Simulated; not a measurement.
# Zn_i (4-fold void) in ZnS (F-43m), charge +2, part 2 of 2

Wanted: the geometry of Zn_i (4-fold void) at charge +2 in ZnS (F-43m), and the states that it brings. We take a cell of 54 host atoms with 1 Zn put in.

Plane-wave PAW DFT, r2SCAN; relaxation and single points of a defect supercell at fixed charge in a uniform background.

So far: Set-up; Relaxing the atoms, r2SCAN.

### 3. Single point on the relaxed structure

Level of this step: plane-wave PAW DFT, r2SCAN; single point of a charged defect supercell on the structure relaxed with r2SCAN; PAW set soft_1.

The relaxed structure is kept and the sampling changed to a 2×2×2 shifted mesh. This run also reports how far each state near the gap is spread.

The sampling is now a 2×2×2 shifted mesh.

The input, qp2.point/input.yaml:

```yaml
crystal:
  checkpoint: "../qp2.relax.run"
  host: checkpoint
total_charge: 2
basis:
  ecutwfc: 500
  xc_grid: 2
hamiltonian:
  xc: r2scan
  pseudopotentials: { kind: paw, paw: { folder: soft_1 } }
kpoints:
  mp_grid: { grid: [2, 2, 2], shift: [0.5, 0.5, 0.5] }
scf:
  occupations: { method: fermi_dirac, width: 0.01 }
  max_iter: 60
output:
  forces: true
  eigenvalues: true
  charged_corrections:
    epsilon: 6.09
    static_epsilon: 9.21
    defect_position: [0.083333, 0.75, 0.75]
  eigenstates: { localisation: true }
  populations: true
  band_densities: [{ bands: [v1, v1] }, { bands: [c1, c1] }]
  write_density: true
  write_potential: true
  volumetric_format: npy
checkpoint:
  read: "../qp2.relax.run"
  write: "../qp2.point.run"
  compress: false
  write_wavefunctions: false
  write_every: 100000
```

Run with:

```
$ dft run input.yaml --threads 8 --pin off --max-ram 15073MiB --backend cpu --events-out ev --progress --plain --runs-dir out
```

Numbers of over 12 decimals in the logs are rounded to 6 here.

Output:

```text
[...]
crystal.checkpoint: the structure is that of <dir>, a `relax` run, at its step 6: its result, under r2scan at a charge of 2 e; 55 atoms read, 0 with a starting moment; crystal.structure_sha256 for this input is
[...]
Crystal: 55 atoms, lattice volume = 1057.178 Å³
Basis set: ecut = 500 eV, 26813 PW (Γ), exchange–correlation on 180×180×180 points (8 copies of the dense FFT grid, shifted against one another)
Bands: 303, of which v1, the nominal top of the filled ones, is band 248 counted from 1 (247 counted from 0)
Symmetry: 1 space group operations
[...]
k-points: 4 of 8 (time reversal used)
[...]
Stability of the state it starts from, as read at its close in the unpolarized treatment: not read negative (Ritz values of 1 − χ₀K, real part plus size of imaginary part, from 1.0 to 1.1, by its mixing steps under no symmetry)
[...]
SCF iter   8: F=-117640.956266 eV  HF=-117640.956266 eV  |F-HF|=2.92e-8  |Δ(HF+E_count)|=   1.45e-6  Δρ=2.34e-6  dr2=3.97e-8  dr2_τ=2.61e-9  ethr=2.02e-11  ⟨swp⟩=18.2  Hψ=13546  notcnv=0
SCF 1 converged in 8 iterations: F = -117640.956266 eV  dr2 = 3.97e-8
[...]
SCF converged after 8 iterations
Free energy (F): -117640.956266 eV
[...]
Internal energy: -117640.956266 eV  (E = F + TS)
E sigma→0 (E₀):  -117640.956266 eV
Fermi energy:    6.844664 eV
[...]
--- Forces (eV/Å), atoms counted from 1 ---
  atom   1  Zn     0.01643717     0.02429595     0.02237647
  atom   2  S     -0.02227903    -0.03079382    -0.02628070
  [... 2 atoms left out ...]
  atom   5  Zn     0.02458026     0.01460871     0.02981263
  [... 4 atoms left out ...]
  atom  10  S     -0.07751830    -0.00947679    -0.01194246
  [... 2 atoms left out ...]
  atom  13  Zn     0.02523384     0.03103511     0.01314872
  [... 2 atoms left out ...]
  atom  16  S     -0.04947211    -0.04080587     0.01977656
  atom  17  Zn     0.01702998     0.01979248     0.01932012
  [... 17 atoms left out ...]
  atom  35  Zn     0.01722352     0.02818014     0.02904623
  [... 12 atoms left out ...]
  atom  48  S     -0.01009036    -0.01219946    -0.07113061
  [... 3 atoms left out ...]
  atom  52  S     -0.00740856    -0.07119928    -0.01398984
  [... 1 atom left out ...]
  atom  54  S      0.02023492    -0.04898231    -0.04714036
  atom  55  Zn     0.00173649    -0.00196118    -0.00502711
  max |Σ_I F_I| component: 5.26e-4 eV/Å
--- Charged-cell corrections in eV (Makov–Payne, q = +2.000 e, ε = 6.090 of the electrons, 9.210 with the ions) ---
[...]
E_corr1          = +1.340772  (monopole, q²α_M/2εL)
  F Makov-Payne    = n/a  (the rows are of the electrons' constant alone; dft place-levels tells what screens the charge)
[...]
--- Band table (eV) ---
[...]
[... further k-points left out ...]
--- Löwdin populations: 55 sites ---
  site symbol       q [e]
     0     Zn     10.6705
     1      S      7.1110
  [... 2 atoms left out ...]
     4     Zn     10.6864
  [... 4 atoms left out ...]
     9      S      7.1084
  [... 2 atoms left out ...]
    12     Zn     10.6864
  [... 2 atoms left out ...]
    15      S      7.1078
    16     Zn     10.6875
  [... 17 atoms left out ...]
    34     Zn     10.6868
  [... 12 atoms left out ...]
    47      S      7.1080
  [... 3 atoms left out ...]
    51      S      7.1081
  [... 1 atom left out ...]
    53      S      7.1075
    54     Zn     10.7289
  spilling = 0.010509 (of n_electrons = 496.000000)
--- Band densities, each state counted as filled ---
  window                                       electrons  max residual (eV)  cut levels
  bands: [v1, v1]                               2.000000             2.4e-9           1
  bands: [c1, c1]                               2.000000             1.7e-4           0
```

Run time: 80 s. Hardware: 8 threads of Arm Neoverse V2, shared host; peak memory 7.3 GiB.

Reading the cycles: dr2 is the Hartree energy of the density residual (eV), the measure of convergence; HF is the Harris–Foulkes estimate of the energy, which meets the free energy F at convergence.

Under r2SCAN at a 2×2×2 shifted mesh the largest force component on this structure is 0.08 eV/Å.

From eigenstates.tsv, first k-point; energies on the run's zero. The participation number counts the atoms that a state is spread over, of 55; bands count from 0.

```tsv
spin	band	energy (eV)	occupation	participation	largest share on	share
both	242	5.135	2.00	33.6	S30	0.04
both	243	5.234	2.00	32.9	S20	0.08
both	244	5.301	2.00	39.6	S22	0.05
both	245	5.301	2.00	39.5	S38	0.05
both	246	5.725	2.00	36.3	S20	0.06
both	247	5.725	2.00	36.3	S20	0.06
both	248	7.957	0.00	8.8	Zn55	0.30
both	249	9.035	0.00	39.2	Zn35	0.06
both	250	9.413	0.00	34.6	Zn55	0.06
both	251	9.725	0.00	36.4	Zn17	0.06
both	252	9.751	0.00	29.0	Zn55	0.07
```

Under r2SCAN at the first k-point of a 2×2×2 shifted mesh, the highest filled state is spread over 36 of 55 atoms, and the lowest empty one, 2.23 eV above it, is spread over 9 of 55 atoms.

Löwdin populations of the atoms near the centre, and their excess over far atoms of the same element, which can also hold differences between inequivalent host sites (the log counts sites from 0):

```tsv
atom	distance from the centre (Å)	electrons	excess
Zn55	0.03	10.729	0.064
Zn5	2.54	10.686	0.021
Zn35	2.56	10.687	0.022
Zn13	2.56	10.686	0.021
Zn17	2.59	10.688	0.022
S52	2.63	7.108	-0.001
S10	2.64	7.108	0.000
S16	2.64	7.108	-0.001
```

Smooth density of the highest filled band in the ac plane at fractional y = 0.750, through the centre, with atoms of Zn within 0.45 Å of it.

Ten steps, logarithmic in the rise over the least value, from '_' (0.00 × 1e-3 Å⁻³) to '@' (4.91 × 1e-3 Å⁻³), each cell a mean:
```
==--::......::==++++**++==::::--::--==++****++==::..::..::--====
++==--::----::::--++++++++----====----==++****++--------::::--==
====----==++==--..--==++==--==++****==--==++++==----==++==::..::
..::..::==++++==--....::--::--++******==::::----::::==++++==::..
..==++--::--====--::________..--++**++++--....____..::======--..
::##@@@@==..::----::__________..--======--..________..::----::..
..==%%@@**..::--==--::________..--++++++==--::________::--------
--::::--::..::==++==--::..____..--++******++==::..____..----====
==--::..::....--======--::........--++******++==::......::----==
==--------==--..::--------::::--::::--++**##**++------::....::--
--------==++++==::..::----::--======::::==****++----====--....::
......::--==++==--::........::--==++==--..::----::::--====--....
________..::--==--::..________::--====--::..______..::------::..
..________..::----::..__________::------::..________..::------::
--..______::==++++====::..____..--==++++==--::______..--++++++==
++==::......==******++==--..__..--++******++==::..__..--**##****
**++------::::==******++==::::::::==********++==::::::::==******
****====++++==--==++++++==--==++++--==++******++----==--::==++**
**++====++****++----==++==--==******==--==****++----====--::--++
--------++******==--::::::::--++******==::------::::==++==--::::
........--==++++==--::..____..--++++++==--......__..::--==--::..
__________::------::..________..::------::..________..::::::::..
..________::--==++==--::______..::--======--::________..::--::::
::..______..--++**++++==::......::==++++++++==::..____..--------
```
Columns run along a (11.4 Å), rows up along c (11.4 Å). Atoms in or near the plane, at fractional coordinates: Zn at (0.08, 0.75).

Smooth density of the lowest empty band in the ac plane at fractional y = 0.750, through the centre, with atoms of Zn within 0.45 Å of it.

Values in units of 1e-2 Å⁻³, 13 rows by 16 columns, each cell a mean:
```
0.1 0.1 0.0 0.0 0.0 0.0 0.0 0.0 0.0 0.0 0.0 0.0 0.0 0.0 0.0 0.1
4.2 2.5 0.3 0.0 0.0 0.0 0.0 0.0 0.0 0.0 0.0 0.0 0.0 0.0 0.2 2.0
7.6 8.2 5.1 0.6 0.0 0.0 0.0 0.0 0.0 0.0 0.0 0.0 0.0 0.0 0.2 3.9
6.3 9.6 7.2 3.2 0.1 0.1 0.0 0.0 0.0 0.0 0.0 0.0 0.0 0.1 0.1 1.3
1.1 4.5 5.8 2.6 0.2 0.1 0.0 0.0 0.0 0.0 0.0 0.0 0.0 0.0 0.1 0.1
0.1 0.1 0.4 0.2 0.0 0.1 0.1 0.0 0.0 0.0 0.0 0.0 0.0 0.0 0.0 0.1
0.0 0.0 0.0 0.0 0.0 0.0 0.0 0.0 0.0 0.0 0.0 0.0 0.0 0.0 0.0 0.0
0.0 0.0 0.0 0.0 0.0 0.0 0.0 0.0 0.0 0.0 0.0 0.0 0.0 0.0 0.0 0.0
0.0 0.0 0.0 0.0 0.0 0.0 0.0 0.0 0.0 0.0 0.0 0.0 0.0 0.0 0.0 0.0
0.0 0.0 0.0 0.0 0.0 0.0 0.0 0.0 0.0 0.0 0.0 0.0 0.0 0.0 0.0 0.0
0.0 0.0 0.0 0.0 0.0 0.0 0.0 0.0 0.0 0.0 0.0 0.0 0.0 0.0 0.0 0.0
0.0 0.0 0.0 0.0 0.0 0.0 0.0 0.0 0.0 0.0 0.0 0.0 0.0 0.0 0.0 0.0
0.1 0.0 0.0 0.0 0.0 0.0 0.0 0.0 0.0 0.0 0.0 0.0 0.0 0.0 0.1 0.1
```
Columns run along a (11.4 Å), rows up along c (11.4 Å). Atoms in or near the plane, at fractional coordinates: Zn at (0.08, 0.75).

Electrostatic potential energy in the ac plane at fractional y = 0.750, through the centre, with atoms of Zn within 0.45 Å of it. With pseudopotentials it is smooth inside the atoms' cores, unlike the true potential.

Ten even steps from '_' (-15 eV) to '@' (11 eV), each cell a mean:
```
++##@@@@@@@@@@%%++..__--##@@@@@@@@@@##--__..**%%@@@@@@@@%%##==--
##%%%%@@@@@@@@@@%%**--==##%%@@@@@@@@@@##==--++%%@@@@@@@@@@%%%%##
####%%@@@@@@@@@@@@@@%%%%%%@@@@@@@@@@@@@@%%%%%%%%@@@@@@@@@@@@%%%%
++==++##%%@@@@@@@@@@@@@@@@@@@@@@@@@@@@@@@@@@@@@@@@@@@@@@@@@@%%##
______..++%%@@@@@@@@@@@@@@@@@@@@@@@@@@@@@@@@@@@@@@@@@@@@@@@@%%**
..________++%%@@@@@@@@@@@@@@@@@@@@@@@@@@@@@@@@@@@@@@@@@@@@@@%%##
++________..##%%%%%%%%@@@@@@@@@@@@%%######%%@@@@@@@@@@@@%%%%%%%%
##**--____::######**++##%%@@@@@@@@%%**::..++%%@@@@@@@@%%%%**++**
**%%%%##**##%%%%##++::==##%%@@@@@@@@##--__..++%%@@@@@@@@%%**----
++##%%@@@@@@@@@@%%##++==**%%@@@@@@@@@@##++--++%%@@@@@@@@@@%%++==
##%%@@@@@@@@@@@@@@@@%%##%%%%@@@@@@@@@@@@%%%%%%%%@@@@@@@@@@@@%%%%
@@@@@@@@@@@@@@@@@@@@@@@@@@@@@@@@@@@@@@@@@@@@@@@@@@@@@@@@@@@@@@@@
@@@@@@@@@@@@@@@@@@@@@@@@@@@@@@@@@@@@@@@@@@@@@@@@@@@@@@@@@@@@@@@@
@@@@@@@@@@@@@@@@@@@@@@@@@@@@@@@@@@@@@@@@@@@@@@@@@@@@@@@@@@@@@@@@
@@@@@@@@@@@@@@%%####%%@@@@@@@@@@@@%%%%##%%@@@@@@@@@@@@@@%%%%##%%
**%%@@@@@@@@@@##==::==##@@@@@@@@@@%%**--::++%%@@@@@@@@@@%%**::--
..**%%@@@@@@@@%%++____==##@@@@@@@@@@##::__..**%%@@@@@@@@%%**..__
::++%%@@@@@@@@@@%%++::--##%%@@@@@@@@@@##==::++%%@@@@@@@@@@%%**--
##%%%%@@@@@@@@@@@@%%%%##%%@@@@@@@@@@@@@@%%##%%%%@@@@@@@@@@@@@@%%
@@@@@@@@@@@@@@@@@@@@@@@@@@@@@@@@@@@@@@@@@@@@@@@@@@@@@@@@@@@@@@@@
@@@@@@@@@@@@@@@@@@@@@@@@@@@@@@@@@@@@@@@@@@@@@@@@@@@@@@@@@@@@@@@@
@@@@@@@@@@@@@@@@@@@@@@@@@@@@@@@@@@@@@@@@@@@@@@@@@@@@@@@@@@%%@@@@
%%@@@@@@@@@@@@%%####%%@@@@@@@@@@@@%%%%####%%@@@@@@@@@@@@%%##**##
##%%@@@@@@@@@@##==::--##@@@@@@@@@@%%**::::++%%@@@@@@@@@@%%++----
```
Columns run along a (11.4 Å; values clipped at the 3rd and 97th percentile), rows up along c (11.4 Å). Atoms in or near the plane, at fractional coordinates: Zn at (0.08, 0.75).

From the caveats of place-levels on the r2SCAN run of this state at a 2×2×2 shifted mesh, each cut to its opening words:

- charge +2: it parts from the run at its places by a charge that spreads by about 1.8 Å along one vector (1.6 Å or more is wide), by its potential at epsilon 6.09, taken [...]
- charge +2: its alignment with the host at atomic sites is doubtful: the mean over the far sites moves by -0.0573 eV from their farther parts to their nearer, more than [...]

### 4. Results

| Item | Value |
| --- | --- |
| charge | +2 |
| total moment | none, the run has no spin polarisation |
| energy gained in the first finished relaxation of this state as set up | 1.70 eV, from the start as set up |
| largest displacement from the places given at the start | 0.25 Å |
| neighbours of Zn55 | Zn 2.56, Zn 2.56, Zn 2.56, Zn 2.57, S 2.62, S 2.63, S 2.63, S 2.66, S 2.66, S 2.67 Å |
| highest filled state at the first k-point | spread over 36 of 55 atoms |
| lowest empty state at the first k-point | 2.23 eV above it, spread over 9 of 55 atoms |

In words: At charge +2 the cell relaxes by 1.70 eV from its start (a figure that depends in part on that start) in its first finished relaxation; after the last one (r2SCAN) atoms stand up to 0.25 Å from the places given at the start; at the first k-point the highest filled state is spread over 36 of 55 atoms and the lowest empty one lies 2.23 eV above it. place-levels (r2SCAN) holds charge +2 at 0 μB, and puts (+2/+1) at 1.57 eV above the valence top, with a gap of 2.70 eV. The energy fell by 1.704 eV from the randomly displaced start; against the sites as typed, Zn17 ends farthest off, by 0.25 Å, once the mean shift is taken out. Against a neutral run at the same places, place-levels reads the difference in charge as wide (1.76 Å where it is widest against the cell, wide from 1.62 Å); the carrier so read can be that of either run. Limits: r2SCAN makes the gap too small and tends to spread out bound carriers.

[Logs are printed without paths, hosts, clocks, repeated set-up lines and the standing remarks that a program may print on its own settings, such as how far it seeks lower states.]

[Hosts, paths, dates, database ids (printed as entryN), source tags and the programs' standing remarks are cut or masked in the printed files.]

[A defect's name tells the site on which it was built; relaxed atoms can leave that site.]

[For some hosts the program warned that the k-mesh of the response run may be too coarse for force constants and the static dielectric constant; such warnings are not shown here.]
